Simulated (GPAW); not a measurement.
Two runs on ZnSe (Stilleite).

```xyz
2
Lattice="0.0000 2.8338 2.8338 2.8338 0.0000 2.8338 2.8338 2.8338 0.0000" Properties=species:S:1:pos:R:3 pbc="T T T"
Zn    0.0000    0.0000    0.0000
Se    1.4169    1.4169    1.4169
```

The cell and positions come from the Crystallography Open Database and are kept as given unless a step says otherwise.

The first (GPAW, one-shot HSE06 on LDA, PAW, 6×6×6 mesh, static) moved the gap on the mesh from 1.04 eV to 2.27 eV.

What gap does the second give (GPAW, one-shot Hartree-Fock on LDA, PAW, 6×6×6 mesh, static)?

7.93 eV, that is +5.66 eV from the first. Without screening, exchange opens the gap far too much.

Wall times in the study that this comes from, which may hold more runs than are used here (GPAW, ZnSe, 2 atoms, cutoff 600 eV), all on 4 MPI ranks of Intel Xeon Platinum 8259CL at 2.50GHz (Skylake/Cascade Lake), shared host:

| run | level | k-mesh | wall time |
| --- | --- | --- | --- |
| SCF | LDA | 8×8×8 | 13 s |
| hybrid levels | HSE06 on LDA | 6×6×6 | 6.8 s |
| hybrid levels | Hartree-Fock on LDA | 6×6×6 | 7.8 s |

Each time is that of one step. Some steps read the files of earlier runs, which need not all be listed here.

[Paths, hosts, dates, memory and timing lines, banners, echoed tables and standing remarks are left out of the program output.]

[Logs are printed without paths, hosts, clocks, repeated set-up lines and the standing remarks that a program may print on its own settings, such as how far it seeks lower states.]

[Runs of the session that timed out or met a known fault of the program may be left out.]

[Hosts, paths, dates, database ids (printed as entryN), source tags and the programs' standing remarks are cut or masked in the printed files.]
